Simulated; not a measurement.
**One crystal, many levels of theory: Ge3N4 (I-43d)**

What gap does each level of theory give for Ge3N4 (I-43d), and in what time?

Program: an electronic-structure code. Level of theory: density functionals, hybrids and G0W0, plane waves, PAW. Results are calculated unless marked as measured.

### 1. Set-up

The structure is cubic, space group I-43d (No. 220). Conventional cell: a = 6.865 Å, b = 6.865 Å, c = 6.865 Å, α = 90.00°, β = 90.00°, γ = 90.00°. Ge has 4 N at 1.86 Å nearest. N has 3 Ge at 1.86 Å nearest. Farther neighbours and most contacts between anions are not listed.

Structure file:

```cif
data_structure
_symmetry_space_group_name_H-M 'I-43d'
_symmetry_Int_Tables_number 220
_cell_length_a 6.8652
_cell_length_b 6.8652
_cell_length_c 6.8652
_cell_angle_alpha 90.000
_cell_angle_beta 90.000
_cell_angle_gamma 90.000
_cell_volume 323.56
loop_
_atom_site_label
_atom_site_type_symbol
_atom_site_symmetry_multiplicity
_atom_site_Wyckoff_symbol
_atom_site_fract_x
_atom_site_fract_y
_atom_site_fract_z
_atom_site_occupancy
Ge1 Ge 12 b 0.37500 0.50000 0.75000 1
N1 N 16 c 0.27760 0.27760 0.27760 1
```

The cell and positions come from the Crystallography Open Database and are kept as given unless a step says otherwise. This is not the form that Ge3N4 usually takes at ambient conditions. The default PAW set here is soft_2. Its files were made with PBE.

### 2. LDA on the 6×6×6 mesh

This step: DFT, LDA, plane waves, PAW.

input.yaml

```yaml
crystal:
  lattice:
    - [-3.4326, 3.4326, 3.4326]
    - [3.4326, -3.4326, 3.4326]
    - [3.4326, 3.4326, -3.4326]
  atoms:
    - { symbol: Ge, position: [0.25, 0.125, 0.875] }
    - { symbol: Ge, position: [0.875, 0.25, 0.125] }
    - { symbol: Ge, position: [0.75, 0.375, 0.625] }
    - { symbol: Ge, position: [0.625, 0.75, 0.375] }
    - { symbol: Ge, position: [0.125, 0.875, 0.25] }
    - { symbol: Ge, position: [0.375, 0.625, 0.75] }
    - { symbol: "N", position: [0.5552, 0.5552, 0.5552] }
    - { symbol: "N", position: [0.4448, 0.5, 0.0] }
    - { symbol: "N", position: [0.5, 0.0, 0.9448] }
    - { symbol: "N", position: [0.0, 0.4448, 0.5] }
    - { symbol: "N", position: [0.9448, 0.5, 0.0] }
    - { symbol: "N", position: [0.0552, 0.0552, 0.0552] }
    - { symbol: "N", position: [0.0, 0.9448, 0.5] }
    - { symbol: "N", position: [0.5, 0.0, 0.4448] }
kpoints:
  mp_grid: { grid: [6, 6, 6] }
  band_path:
    path:
      - [0.0, 0.0, 0.0]
      - [0.5, -0.5, 0.5]
      - [0.0, 0.0, 0.5]
      - [0.25, 0.25, 0.25]
      - [0.0, 0.3333333333, 0.3333333333]
    npoints: 1
hamiltonian:
  xc: lda
scf:
  occupations: { method: fixed }
  n_extra_bands: 8
output:
  eigenvalues: true
```

Launch:

```
dft run input.yaml --threads 3 --pin off --max-ram 92160MiB --backend cuda --events-out ev --progress --plain --runs-dir out --devices 1 --max-vram 13GiB
```

Numbers of over 12 decimals in the logs are rounded to 6 here.

Output:

```text
scf.n_extra_bands = 8 over 62 filled bands (N_el = 124.0): the run solves 70 bands
GPUs: using 1 of 1 available (devices: 1).
Engine: dft, x86_64-unknown-linux-gnu
Pseudopotentials: kind: paw
Pseudopotential: Ge, paw, valence charge 14, recommended cutoff 420 eV (normal), Ge.paw
Pseudopotential: N, paw, valence charge 5, recommended cutoff 420 eV (normal), N.paw
Functional definition: SPW92
  exchange = slater_x
  correlation = pw_c
device memory: the entry about to start is reckoned to put 4.8 GiB on a device that reports 65.7 GiB free (of which the cap on the GPU budget leaves the run 13.0 GiB)
GPU FFT provider: cuFFT
GPU libraries: cuBLAS 13.8.2, cuFFT 12.4.0, cuSOLVER 12.3.4
Crystal: 14 atoms, lattice volume = 161.782 Å³
Basis set: ecut = 420 eV, 3103 PW (Γ)
Bands: 70, of which v1, the nominal top of the filled ones, is band 62 counted from 1 (61 counted from 0)
Symmetry: 24 space group operations
Space group: I-43d (ITA 220), of the structure as read, at distance tolerance 5.4e-5 Å
k-points: 16 of 216 (time reversal used)
Non-local potential: Ge, projectors of the file, l = 0: 2, l = 1: 2, l = 2: 3, l = 3: 1
Non-local potential: N, projectors of the file, l = 0: 2, l = 1: 2, l = 2: 1
PAW form: soft (Blöchl's): semilocal exchange-correlation on the pseudo side does not see the compensation charge
PAW frozen core: Ge, regenerated for the run's functional, and the local potential with it (the file was generated under x = pbe(κ = 0.804, μ = 0.219515), c = pbe(β = 0.066725))
PAW frozen core: N, regenerated for the run's functional, and the local potential with it (the file was generated under x = pbe(κ = 0.804, μ = 0.219515), c = pbe(β = 0.066725))
PAW one-centre angular grid: Ge, 590 points (default); XC on 64 Gauss nodes
PAW one-centre angular grid: N, 110 points (default); XC on 64 Gauss nodes
Initial density: superposition of atomic densities (neutral atoms: chi_scale 0, normalization atom), corrected by the library's trained network
Initial wavefunctions: pseudopotential atomic-orbital guess
GPU buffer pool allocated for 64000 grid points (all kernels)
GPU transforms: local potential and band sums: pruned to the plane-wave sphere, on 40×40×40
Functional: x = slater, c = lda
SCF iter   1: F=—  HF=-28286.925611 eV  |F-HF|=—  |Δ(HF+E_count)|=         —  Δρ=1.16e-2  dr2=2.22e-1  ethr=1.77e-3  ⟨swp⟩=4.9  Hψ=4055  notcnv=0  defer=84
preconditioner: auto → Resta (q_TF=auto, 2.610 Å⁻¹)  ε∞=3.6  [insulator: Δε(μ)=1.521 eV  Ē_g=20.097 eV  n_scr=54 (ndim 8)  ℏωp=32.5 eV  f_vac=0.001  ε∞_Penn≈3.6]
SCF iter   2: F=—  HF=-28286.858926 eV  |F-HF|=—  |Δ(HF+E_count)|=   6.67e-2  Δρ=3.18e-3  dr2=8.39e-3  ethr=1.79e-4  ⟨swp⟩=2.0  Hψ=1712  notcnv=0  defer=89
SCF iter   3: F=—  HF=-28286.856198 eV  |F-HF|=—  |Δ(HF+E_count)|=   2.73e-3  Δρ=1.42e-3  dr2=1.82e-3  ethr=6.77e-6  ⟨swp⟩=3.0  Hψ=1827  notcnv=0  defer=89
SCF iter   4: F=—  HF=-28286.855757 eV  |F-HF|=—  |Δ(HF+E_count)|=   4.41e-4  Δρ=2.18e-4  dr2=4.52e-5  ethr=1.46e-6  ⟨swp⟩=2.1  Hψ=1601  notcnv=0  defer=89
SCF iter   5: F=—  HF=-28286.855429 eV  |F-HF|=—  |Δ(HF+E_count)|=   3.27e-4  Δρ=7.19e-5  dr2=5.00e-6  ethr=3.65e-8  ⟨swp⟩=2.0  Hψ=2065  notcnv=0  defer=50
SCF iter   6: F=—  HF=-28286.855431 eV  |F-HF|=—  |Δ(HF+E_count)|=   1.44e-6  Δρ=1.80e-5  dr2=3.80e-7  ethr=4.03e-9  ⟨swp⟩=3.0  Hψ=2402  notcnv=0  defer=50
SCF iter   7: F=-28286.855431 eV  HF=-28286.855431 eV  |F-HF|=5.68e-10  |Δ(HF+E_count)|=   1.09e-7  Δρ=2.02e-6  dr2=6.27e-9  ethr=8.06e-11  ⟨swp⟩=9.4  Hψ=3381  notcnv=0
SCF 1 converged in 7 iterations: F = -28286.855431 eV  dr2 = 6.27e-9
[...]
device memory: the entry about to start is reckoned to put 3.5 GiB on a device that reports 62.8 GiB free (of which the cap on the GPU budget leaves the run 13.0 GiB)
NSCF: frozen V_eff on 5 k-points
SCF converged after 7 iterations
Free energy (F): -28286.855431 eV
Harris-Foulkes:  -28286.855431 eV  (|F-HF|=5.68e-10)
Internal energy: -28286.855431 eV  (E = F + TS)
E sigma→0 (E₀):  -28286.855431 eV
Fermi energy:    9.675982 eV
--- Per-component energies (eV) ---
  E_band       = -715.485607
  E_kinetic    = 1716.924618
  E_local      = -15130.724809  (includes V_loc(G=0)·N_el)
  E_nonlocal   = 2935.434105
  E_hartree    = 6433.519427
  E_xc         = -920.571190
  E_vxc        = -992.004243  (∫ρ·V_xc dr)
  E_paw        = -12622.591718  (= ΣΔE_a)
  E_vpaw       = -2112.163204  (= ΣTr[D̂ρ^β])
  E_aug_tail   = 0.001633  (compensation charges beyond the density's cutoff)
  E_ewald      = -10710.937807
  E_core_change = 12.090310  (= ΣΔE_core)
  E_smearing   = -0.000000  (= −TS)
  E_closure    = 0.000000  (closes the sum)
  Σ components = -28286.855431   (vs F -28286.855431, Δ=0.00e0)
--- Band table (eV; the first three rows and the last of 16) ---
  k-point 0: bands = [... 58 lower, 9.5986, 9.5986, 9.5986, 9.6418, 11.2863, 12.5676, 12.5676, 12.5676, ... 4 higher]
  k-point 1: bands = [... 58 lower, 9.1504, 9.4468, 9.6115, 9.6189, 11.9243, 12.5767, 12.7322, 12.9144, ... 4 higher]
  k-point 2: bands = [... 58 lower, 8.4330, 9.0618, 9.6376, 9.6594, 12.8482, 13.1304, 13.1688, 13.7883, ... 4 higher]
  k-point 15: bands = [... 58 lower, 8.1610, 8.1610, 8.5159, 8.5159, 14.6535, 14.6535, 14.6535, 14.6535, ... 4 higher]
```

It took 9.7 s on 1 × NVIDIA H100 80GB HBM3 (shared by 6 runs) with 3 threads of AMD EPYC 7R13 (Zen 3), shared host; peak memory 0.92 GiB; 4.2 s of CPU time.

The column dr2 measures how far the density is from self-consistency, as an energy; F and HF (Harris–Foulkes) agree once it is small.

Numbers from this step:

* gap: 1.610 eV
* valence top at: k = (0.000, 0.333, 0.333)
* conduction bottom at: Γ
* least direct gap: 1.645 eV

Over mesh and listed points the gap is 1.610 eV, from k = (0.000, 0.333, 0.333) to k = Γ. The least direct gap found is 1.645 eV, at k = Γ.

### 3. PBEsol on the 6×6×6 mesh

Levels along a band path and on the mesh show where this functional puts the band edges.

This step: DFT, PBEsol, plane waves, PAW.

input.yaml: that of step 2 with these lines changed.

```diff
@@ -24,12 +24,9 @@
     path:
-      - [0.0, 0.0, 0.0]
-      - [0.5, -0.5, 0.5]
-      - [0.0, 0.0, 0.5]
-      - [0.25, 0.25, 0.25]
-      - [0.0, 0.3333333333, 0.3333333333]
-    npoints: 1
+      - [[0.0, 0.0, 0.0], [0.5, -0.5, 0.5], [0.0, 0.0, 0.5], [0.0, 0.0, 0.0], [0.25, 0.25, 0.25], [0.5, -0.5, 0.5]]
+      - [[0.25, 0.25, 0.25], [0.0, 0.0, 0.5]]
+    npoints: 10
 hamiltonian:
-  xc: lda
+  xc: pbesol
 scf:
-  occupations: { method: fixed }
+  occupations: { method: fermi_dirac, width: 0.02 }
   n_extra_bands: 8
@@ -37 +34,5 @@
   eigenvalues: true
+  write_density: true
+  write_potential: true
+  elf: true
+  volumetric_format: npy
```

Output:

```text
[...]
GPUs: using 1 of 1 available (devices: 1).
[...]
GPU FFT provider: cuFFT
GPU libraries: cuBLAS 13.8.2, cuFFT 12.4.0, cuSOLVER 12.3.4
Crystal: 14 atoms, lattice volume = 161.782 Å³
Basis set: ecut = 420 eV, 3103 PW (Γ)
Bands: 70, of which v1, the nominal top of the filled ones, is band 62 counted from 1 (61 counted from 0)
Symmetry: 24 space group operations
[...]
k-points: 16 of 216 (time reversal used)
[...]
GPU buffer pool allocated for 64000 grid points (all kernels)
[...]
SCF iter   1: F=—  HF=-28550.268419 eV  |F-HF|=—  |Δ(HF+E_count)|=         —  Δρ=1.10e-2  dr2=1.90e-1  ethr=1.77e-3  ⟨swp⟩=6.1  Hψ=4192  notcnv=0
[...]
SCF iter   7: F=-28550.206878 eV  HF=-28550.206878 eV  |F-HF|=4.25e-9  |Δ(HF+E_count)|=   5.58e-8  Δρ=1.48e-6  dr2=2.35e-9  ethr=6.35e-11  ⟨swp⟩=1.0  Hψ=3249  notcnv=0
SCF 1 converged in 7 iterations: F = -28550.206878 eV  dr2 = 2.35e-9
[...]
NSCF: frozen V_eff on 62 k-points
SCF converged after 7 iterations
Free energy (F): -28550.206878 eV
[...]
Internal energy: -28550.206878 eV  (E = F + TS)
E sigma→0 (E₀):  -28550.206878 eV
Fermi energy:    10.716639 eV
[...]
--- Band table (eV; the first three rows and the last of 16) ---
  k-point 0: bands = [... 58 lower, 9.8064, 9.8064, 9.8064, 9.8436, 11.4696, 12.8111, 12.8111, 12.8111, ... 4 higher]
  k-point 1: bands = [... 58 lower, 9.3468, 9.6517, 9.8169, 9.8262, 12.1273, 12.8228, 12.9778, 13.1609, ... 4 higher]
  k-point 2: bands = [... 58 lower, 8.6277, 9.2691, 9.8426, 9.8656, 13.0740, 13.3777, 13.4229, 14.0435, ... 4 higher]
  k-point 15: bands = [... 58 lower, 8.3646, 8.3646, 8.7213, 8.7213, 14.8943, 14.8943, 14.8943, 14.8943, ... 4 higher]
```

Elapsed: 16 s, on 1 × NVIDIA H100 80GB HBM3 (shared by 6 runs) with 3 threads; peak memory 0.96 GiB; 17 s of CPU time.

Numbers from this step:

| Item | Value |
| --- | --- |
| filled bands | 62 |
| gap | 1.588 eV |
| valence top at | k = (0.000, 0.333, 0.333) |
| conduction bottom at | Γ |
| least direct gap | 1.626 eV |

Over mesh and path the gap is 1.588 eV, from k = (0.000, 0.333, 0.333) to k = Γ. The least direct gap found is 1.626 eV, at k = Γ. PBEsol against LDA: 1.588 − 1.610 = −0.022 eV, with the same mesh, files and cutoff, and both edges at the same k points.

### 4. PBEsol+SOC on the 6×6×6 mesh

This run has two-component orbitals with spin-orbit coupling.

This step: DFT, PBEsol with spin-orbit coupling, plane waves, PAW.

input.yaml: that of step 3 with these lines changed.

```diff
@@ -24,5 +24,8 @@
     path:
-      - [[0.0, 0.0, 0.0], [0.5, -0.5, 0.5], [0.0, 0.0, 0.5], [0.0, 0.0, 0.0], [0.25, 0.25, 0.25], [0.5, -0.5, 0.5]]
-      - [[0.25, 0.25, 0.25], [0.0, 0.0, 0.5]]
-    npoints: 10
+      - [0.0, 0.0, 0.0]
+      - [0.5, -0.5, 0.5]
+      - [0.0, 0.0, 0.5]
+      - [0.25, 0.25, 0.25]
+      - [0.0, 0.3333333333, 0.3333333333]
+    npoints: 1
 hamiltonian:
@@ -30,4 +33,7 @@
 scf:
-  occupations: { method: fermi_dirac, width: 0.02 }
-  n_extra_bands: 8
+  occupations: { method: fixed }
+  n_extra_bands: 16
+magnetization:
+  noncollinear: true
+  spin_orbit: true
 output:
```

Output:

```text
[...]
GPUs: using 1 of 1 available (devices: 1).
[...]
non-collinear run that drives no moment, with spin-orbit: no starting moment large enough to seed its density (crystal.atoms[].spin), no starting occupations that ask for one, no magnetisation constraint and no magnetic field, so the semilocal B_xc is pinned to zero
[...]
GPU FFT provider: cuFFT
[...]
k-point 0: bands = [... 120 lower, 9.8084, 9.8084, 9.8429, 9.8429, 11.4698, 11.4698, 12.8028, 12.8028, ... 12 higher]
  k-point 1: bands = [... 120 lower, 9.8155, 9.8160, 9.8256, 9.8263, 12.1268, 12.1279, 12.8117, 12.8320, ... 12 higher]
  k-point 2: bands = [... 120 lower, 9.8415, 9.8420, 9.8648, 9.8652, 13.0707, 13.0765, 13.3640, 13.3893, ... 12 higher]
  k-point 15: bands = [... 120 lower, 8.7204, 8.7204, 8.7204, 8.7204, 14.8411, 14.8411, 14.8411, 14.8411, ... 12 higher]
[key lines of the parts left out:]
SCF converged after 9 iterations
Magnetization: |M| = 0.0000 μB,  M = (+0.0000, +0.0000, +0.0000) μB
Free energy (F): -28550.770177 eV
Fermi energy:    9.880376 eV
```

The job ended after 10 s (1 × NVIDIA H100 80GB HBM3 (shared by 6 runs) with 3 threads; peak memory 1.2 GiB; 12 s of CPU time).

Numbers from this step:

| Property | Result |
| --- | --- |
| gap | 1.589 eV |
| valence top at | k = (0.000, 0.333, 0.333) |
| conduction bottom at | Γ |
| least direct gap | 1.627 eV |

Over mesh and listed points the gap is 1.589 eV, from k = (0.000, 0.333, 0.333) to k = Γ. The least direct gap found is 1.627 eV, at k = Γ. PBEsol+SOC against PBEsol: 1.589 − 1.588 = +0.001 eV, with the same mesh, set of files (read in its fully relativistic form for the spin-orbit run) and cutoff, and both edges at the same k points. The spin-orbit run sees mesh and listed points alone, so its gap is an upper bound: the coupling can move an edge off these points, the more so as this crystal has no centre of inversion, and the change over the zone, its sign included where it is small, is not known.

### 5. HSE06 on the 4×4×4 mesh

HSE06 mixes in a quarter of exact exchange at short range.

This step: DFT, HSE06, plane waves, PAW.

input.yaml: that of step 4 with these lines changed.

```diff
@@ -21,3 +21,3 @@
 kpoints:
-  mp_grid: { grid: [6, 6, 6] }
+  mp_grid: { grid: [4, 4, 4] }
   band_path:
@@ -31,9 +31,6 @@
 hamiltonian:
-  xc: pbesol
+  xc: hse06
 scf:
   occupations: { method: fixed }
-  n_extra_bands: 16
-magnetization:
-  noncollinear: true
-  spin_orbit: true
+  n_extra_bands: 8
 output:
```

Output:

```text
[...]
GPUs: using 1 of 1 available (devices: 1).
[...]
davidson cushion auto → on  (no smearing: the cushion is to keep the highest requested band from converging to the state above it; pin scf.eigensolver.cushion to override)
[...]
GPU FFT provider: cuFFT
GPU libraries: cuBLAS 13.8.2, cuFFT 12.4.0, cuSOLVER 12.3.4
Crystal: 14 atoms, lattice volume = 161.782 Å³
Basis set: ecut = 420 eV, 3103 PW (Γ)
[...]
Fermi energy:    9.044843 eV
[...]
--- Band table (eV; the first three rows and the last of 8) ---
  k-point 0: bands = [... 58 lower, 8.9700, 9.0115, 9.0115, 9.0115, 12.1521, 13.5301, 13.5301, 13.5301, ... 4 higher]
  k-point 1: bands = [... 58 lower, 8.1600, 8.6294, 8.9964, 9.0382, 13.3275, 13.7628, 13.9083, 14.3301, ... 4 higher]
  k-point 2: bands = [... 58 lower, 8.0174, 8.0174, 9.0448, 9.0448, 14.3677, 14.3677, 15.0511, 15.0511, ... 4 higher]
  k-point 7: bands = [... 58 lower, 7.4697, 7.4697, 7.8068, 7.8068, 15.6622, 15.6622, 15.6622, 15.6622, ... 4 higher]
[key lines of the parts left out:]
Free energy (F): -28846.164331 eV
```

The job ended after 50 s (1 × NVIDIA H100 80GB HBM3 (shared by 6 runs) with 3 threads; peak memory 1.6 GiB; 88 s of CPU time).

This step gave:

| Item | Value |
| --- | --- |
| gap | 3.104 eV |
| valence top at | k = (0.000, 0.333, 0.333) |
| conduction bottom at | Γ |
| least direct gap | 3.141 eV |
| exact-exchange fraction | 0.25 |

Over mesh and listed points the gap is 3.104 eV, from k = (0.000, 0.333, 0.333) to k = Γ. The least direct gap found is 3.141 eV, at k = Γ. On the 4×4×4 mesh alone the same run gives 3.107 eV, so that mesh misses an edge of HSE06: 3.107 − 3.104 = +0.003 eV. HSE06 against PBEsol: 3.104 − 1.588 = +1.516 eV. The runs also differ in mesh (6×6×6 and 4×4×4), so how much of this comes from the functional alone is not known.

### 6. PBE0 on the 4×4×4 mesh

PBE0 mixes in a quarter of exact exchange at all distances.

This step: DFT, PBE0, plane waves, PAW.

input.yaml: that of step 5 with these lines changed.

```diff
@@ -31,3 +31,3 @@
 hamiltonian:
-  xc: hse06
+  xc: pbe0
 scf:
@@ -37,5 +37 @@
   eigenvalues: true
-  write_density: true
-  write_potential: true
-  elf: true
-  volumetric_format: npy
```

Output:

```text
[...]
GPUs: using 1 of 1 available (devices: 1).
[...]
GPU FFT provider: cuFFT
GPU libraries: cuBLAS 13.8.2, cuFFT 12.4.0, cuSOLVER 12.3.4
Crystal: 14 atoms, lattice volume = 161.782 Å³
Basis set: ecut = 420 eV, 3103 PW (Γ)
Bands: 70, of which v1, the nominal top of the filled ones, is band 62 counted from 1 (61 counted from 0)
Symmetry: 24 space group operations
[...]
k-points: 8 of 64 (time reversal used)
[...]
Fermi energy:    8.652306 eV
[...]
--- Band table (eV; the first three rows and the last of 8) ---
  k-point 0: bands = [... 58 lower, 8.5759, 8.6256, 8.6256, 8.6256, 12.4755, 13.8839, 13.8839, 13.8839, ... 4 higher]
  k-point 1: bands = [... 58 lower, 7.7616, 8.2345, 8.6054, 8.6491, 13.6727, 14.1165, 14.2647, 14.6916, ... 4 higher]
  k-point 2: bands = [... 58 lower, 7.6222, 7.6222, 8.6523, 8.6523, 14.7301, 14.7301, 15.4167, 15.4167, ... 4 higher]
  k-point 7: bands = [... 58 lower, 7.0678, 7.0678, 7.4055, 7.4055, 16.0242, 16.0242, 16.0242, 16.0242, ... 4 higher]
[key lines of the parts left out:]
Free energy (F): -28846.740202 eV
```

The job ended after 46 s (1 × NVIDIA H100 80GB HBM3 (shared by 6 runs) with 3 threads; peak memory 1.7 GiB; 94 s of CPU time).

Numbers from this step:

- gap: 3.820 eV
- valence top at: k = (0.000, 0.333, 0.333)
- conduction bottom at: Γ
- least direct gap: 3.850 eV
- exact-exchange fraction: 0.25

Over mesh and listed points the gap is 3.820 eV, from k = (0.000, 0.333, 0.333) to k = Γ. The least direct gap found is 3.850 eV, at k = Γ. On the 4×4×4 mesh alone the same run gives 3.823 eV, so that mesh misses an edge of PBE0: 3.823 − 3.820 = +0.003 eV. PBE0 against HSE06: 3.820 − 3.104 = +0.716 eV, with the same mesh, files and cutoff, and both edges at the same k points.

(Continued in part 2 of 2.)

[Paths, hosts, dates, memory and timing lines, banners, echoed tables and standing remarks are left out of the program output.]

[Logs are printed without paths, hosts, clocks, repeated set-up lines and the standing remarks that a program may print on its own settings, such as how far it seeks lower states.]

[Runs of the session that timed out or met a known fault of the program may be left out.]

[Cells called generated may have been cut or substituted from an entry of the Crystallography Open Database or the Materials Project.]

[Hosts, paths, dates, database ids (printed as entryN), source tags and the programs' standing remarks are cut or masked in the printed files.]

[Where an RPA ε∞ is given, it is that of the G0W0 mesh and is not shown converged in it. Names of k-points follow the symmetry that the program found, which can be lower than the space group named. Band edges on a path are those of the sampled points; other points can move an edge, and change direct to indirect where valleys lie close.]

[Hybrid gaps are those of their k-mesh and are not shown converged in it.]
